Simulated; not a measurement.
**MnGa: which magnetic order is lowest**

Does MnGa prefer parallel or opposed moments?

Main program and level: unnamed code; LDA; plane-wave spin-polarised DFT, collinear, default PAW files, self-consistent single point.

This is a report of a sequence of runs, with most program output left out.

In doubt: warnings of the run leave room for a lower electronic state (steps 3, 4, 5), so energies may not be the lowest and differences between runs may mislead.

### 1. The structure

Symmetry: P-6m2, No. 187, hexagonal system. Conventional cell: a = 2.747 Å, b = 2.747 Å, c = 4.119 Å, α = 90.00°, β = 90.00°, γ = 120.00°. Nearest to Mn lie 6 Ga at 2.60 Å and 6 Mn at 2.75 Å. Ga has 6 Mn at 2.60 Å and 6 Ga at 2.75 Å nearest. Farther neighbours are not listed.

### 2. Order 1, typed as ferro +

The density is converged from the given moments; the state reached depends on that start.

All moments start parallel, the simplest order.

input.yaml

```yaml
crystal:
  lattice:
    - [2.7474042958, 0.0, 0.0]
    - [-1.3737021479, 2.3793219146, 0.0]
    - [0.0, 0.0, 4.118838]
  atoms:
    - { symbol: Mn, position: [0.0, 0.0, 0.0], spin: 3.5 }
    - { symbol: Ga, position: [0.33333333, 0.66666667, 0.5] }
magnetization:
  spin_polarized: true
kpoints:
  mp_grid: { grid: [16, 16, 10] }
hamiltonian:
  xc: lda
scf:
  occupations: { method: fermi_dirac, width: 0.1 }
checkpoint:
  write: ground.run
  compress: false
  write_wavefunctions: false
  write_every: 100000
output:
  write_density: true
  write_potential: true
  elf: true
  volumetric_format: npy
```

The run is started by

```bash
$ dft run input.yaml --threads 2 --pin off --max-ram 5120MiB --backend cpu --events-out ev --progress --plain --runs-dir out
```

The job ended after 17 s (2 threads of Arm Neoverse V1, shared host; peak memory 0.5 GiB).

Site moment by atom:

```tsv
atom	site moment (μB)
Mn1	1.84
Ga2	-0.06
```

The run ends ferromagnetic, with moments up to 1.84 μB.

Spin density in the ac plane at fractional y = 0.667, with atoms of Ga within 0.2 Å of it.

Ten even steps from '0' (-0.02 e/Å³) to '9' (0.13 e/Å³):
```
53210011246998
53210001246898
43110001235666
32100001123444
21000000112222
11000000011111
10000000001111
00000000000111
00012210000000
00014421000000
00014421000000
00012210000000
00000000000111
10000000001111
11000000011111
21000000112222
32100001123444
43110001235666
53210001246898
53210011246998
53210011246897
```
Columns run along a (2.7 Å), rows up along c (4.1 Å). Atoms in or near the plane, at fractional coordinates: Ga at (0.33, 0.50).

Valence density in the ac plane at fractional y = 0.667, with atoms of Ga within 0.2 Å of it. It is the smooth field of the valence electrons, not physical close to the nuclei.

Ten steps, logarithmic in the rise over the least value, from '_' (0 e/Å³) to '@' (41 e/Å³):
```
..________________....::::::
..__________________........
____________________________
____________________________
____________________________
______........______________
____....::::::..____________
__..::--==++==::..__________
__..--**##%%**==::..________
..::==##@@@@%%++::..________
..::==##@@@@%%++::..________
__..--**##%%**==::..________
__..::--==++==::..__________
____....::::::..____________
______........______________
____________________________
____________________________
____________________________
..__________________........
..________________....::::::
..________________....::::::
```
Columns run along a (2.7 Å), rows up along c (4.1 Å). Atoms in or near the plane, at fractional coordinates: Ga at (0.33, 0.50).

ELF in the ac plane at fractional y = 0.667, with atoms of Ga within 0.2 Å of it. It is the smooth field of the valence electrons, not physical close to the nuclei.

Ten even steps from '_' (0.00) to '@' (0.53):
```
----==**####**==------======
----++**%%%%##++------------
--==**%%@@@@%%**==--::::::::
==++##@@@@@@@@%%**==--::::--
**##%%%%####%%%%##**++======
******************##**++++**
**++++++====++++++**********
++++==::::::::==++++++******
++==::..______::==++++****++
++==::__::--__..--====++**++
++==::__::--__..--====++**++
++==::..______::==++++****++
++++==::::::::==++++++******
**++++++====++++++**********
******************##**++++**
**##%%%%####%%%%##**++======
==++##@@@@@@@@%%**==--::::--
--==**%%@@@@%%**==--::::::::
----++**%%%%##++------------
----==**####**==------======
----==++####**==----==++++==
```
Columns run along a (2.7 Å), rows up along c (4.1 Å). Atoms in or near the plane, at fractional coordinates: Ga at (0.33, 0.50).

### 3. Run 2 (antiferro q=(0,1/2,1/2) +−)

Wavevectors q are in fractions of the reciprocal vectors of the first cell as typed.

Opposed moments come next.

This order needs a doubled cell of 4 atoms.

input.yaml, the sections that differ from step 2:

```yaml
crystal:
  lattice:
    - [2.7474042958, 0.0, 0.0]
    - [-2.7474042958, 4.7586438292, 0.0]
    - [-1.3737021479, 2.3793219146, 4.118838]
  atoms:
    - { symbol: Mn, position: [0.0, 0.0, 0.0], spin: 3.5 }
    - { symbol: Mn, position: [0.0, 0.5, 0.0], spin: -3.5 }
    - { symbol: Ga, position: [0.33333333, 0.083333335, 0.5] }
    - { symbol: Ga, position: [0.33333333, 0.583333335, 0.5] }
kpoints:
  mp_grid: { grid: [18, 9, 18] }
# magnetization, hamiltonian, scf, checkpoint: as in step 2
# output: removed
```

Run time: 2.5 min. Hardware: 2 threads; peak memory 1.6 GiB; 4.9 min of CPU time.

Site moment by atom:

```tsv
atom	site moment (μB)
Mn1	1.83
Mn2	-1.83
Ga3	0.00
Ga4	0.00
```

The run ends antiferromagnetic, with moments up to 1.83 μB, 24.4 meV an atom above the first run in free energy.

### 4. Run 3 (antiferro q=(0,0,1/2) +−)

A self-consistent run from these starting moments shows which magnetic state they lead to.

The cell is doubled to 4 atoms to hold this order.

This run holds the same structure in another cell (b 5.495 → 2.747 Å, c 4.951 → 8.238 Å, α 56.3 → 90.0°, β 106.1 → 90.0°).

input.yaml, the sections that differ from step 3:

```yaml
crystal:
  lattice:
    - [2.7474042958, 0.0, 0.0]
    - [-1.3737021479, 2.3793219146, 0.0]
    - [0.0, 0.0, 8.237676]
  atoms:
    - { symbol: Mn, position: [0.0, 0.0, 0.0], spin: 3.5 }
    - { symbol: Mn, position: [0.0, 0.0, 0.5], spin: -3.5 }
    - { symbol: Ga, position: [0.33333333, 0.66666667, 0.25] }
    - { symbol: Ga, position: [0.33333333, 0.66666667, 0.75] }
kpoints:
  mp_grid: { grid: [16, 16, 5] }
# magnetization, hamiltonian, scf, checkpoint: as in step 3
```

It took 16 s on 2 threads; peak memory 0.48 GiB.

Site moment by atom:

```tsv
atom	site moment (μB)
Mn1	1.89
Mn2	-1.89
Ga3	0.00
Ga4	0.00
```

The run ends antiferromagnetic, with moments up to 1.89 μB, 4.82 meV an atom above the first run in free energy.

### 5. Start 4: antiferro q=(0,1/2,0) +−

The cell is doubled to 4 atoms to hold this order.

This run holds the same structure in another cell (b 2.747 → 5.495 Å, c 8.238 → 4.119 Å).

input.yaml, the sections that differ from step 4:

```yaml
crystal:
  lattice:
    - [2.7474042958, 0.0, 0.0]
    - [-2.7474042958, 4.7586438292, 0.0]
    - [0.0, 0.0, 4.118838]
  atoms:
    - { symbol: Mn, position: [0.0, 0.0, 0.0], spin: 3.5 }
    - { symbol: Mn, position: [0.0, 0.5, 0.0], spin: -3.5 }
    - { symbol: Ga, position: [0.33333333, 0.333333335, 0.5] }
    - { symbol: Ga, position: [0.33333333, 0.833333335, 0.5] }
kpoints:
  mp_grid: { grid: [16, 8, 10] }
# magnetization, hamiltonian, scf, checkpoint: as in step 4
```

Wall time 45 s (2 threads); peak memory 0.79 GiB; 90 s of CPU time.

The run ends antiferromagnetic, with moments up to 2.05 μB, 7.74 meV an atom above the first run in free energy.

### 6. Ranking

Lowest of the starts tried; no proof of the ground state. Ranking, by row:

```tsv
typed order	final state	order kept	energy over the lowest (meV an atom)	energy (meV a magnetic atom)	largest moment (μB)	net moment (μB a cell)	atoms
ferro +	ferromagnetic	yes	0	0	1.836	1.782	2
antiferro q=(0,0,1/2) +-	antiferromagnetic	yes	4.821	9.642	1.889	0	4
antiferro q=(0,1/2,0) +-	antiferromagnetic	yes	7.737	15.47	2.053	0	4
antiferro q=(0,1/2,1/2) +-	antiferromagnetic	yes	24.41	48.81	1.833	0	4
```

### 7. Against a Heisenberg model

Couplings from a run on the lowest state (constrained moments), the nearest shells, then any above a tenth of the largest J:

```tsv
pair	distance (Å)	mean J (meV)	range within the shell (meV)
Mn–Mn	2.75	-5.98	0
Mn–Mn	4.12	4.88	0
Mn–Mn	4.76	-2.31	0
Mn–Mn	4.95	-0.683	0
Mn–Mn	5.49	1.26	0
Mn–Mn	6.29	0.626	0
Mn–Mn	6.87	-0.789	0
Mn–Mn	7.27	0.857	0
Mn–Mn	8.24	0.349	1.7
```

With E = −Σ J e·e over ordered pairs, summed pair by pair out to 11.74 Å, the orders cost (meV a magnetic atom):

```tsv
typed order	self-consistent	from the couplings
ferro +	0.0	0.0
antiferro q=(0,0,1/2) +-	9.6	-0.9
antiferro q=(0,1/2,0) +-	15.5	-48.1
antiferro q=(0,1/2,1/2) +-	48.8	-46.8
```

### 8. Outcome

| Property | Result |
| --- | --- |
| lowest state found | ferromagnetic (typed ferro +) |
| largest site moment in that state | 1.84 μB |
| net moment a cell in that state | 1.78 μB |
| next state | antiferromagnetic, 9.64 meV a magnetic atom higher |

**Reading.** Of the runs that finished, the ferromagnetic state from the start «ferro +» lies lowest, with moments up to 1.84 μB, 9.6 meV a magnetic atom below the next, an antiferromagnetic state. A coupling run on the lowest state with moments reads a negative rotation (-53 meV a cell at q = (0.06, 0.38, 0.20) of its cell, a point of a coarse mesh), so another order, collinear or not, may lie lower; for orders in the ranking the self-consistent energies outweigh this reading. The couplings rank the orders otherwise than the self-consistent runs; why was not tested. These are free energies at a smearing of 0.1 eV; extrapolated to zero width the step to the next state is 14.8 meV a magnetic atom.

Caveats: The k meshes of the cells are not all equivalent, which blurs small differences. Only free energies at a smearing of 0.1 eV are compared; with states at the Fermi level the differences shift at zero width. Only 4 distinct collinear end states were compared; further patterns, canted and longer-period orders are not in the ranking. The cell is a computed entry of a database, at its computed volume; whether it is the phase that this substance takes at low temperature was not checked, so the results belong to this structure alone.

[Logs and program files are shortened in this print: banners, set-up blocks, solver, clock and traceback lines can be left out without a mark of their own.]

[Logs are printed without paths, hosts, clocks, repeated set-up lines and the standing remarks that a program may print on its own settings, such as how far it seeks lower states.]

[Hosts, paths, dates, database ids (printed as entryN), source tags and the programs' standing remarks are cut or masked in the printed files.]

[Where a cell is said to come from a database of computed structures, the database is the Materials Project.]
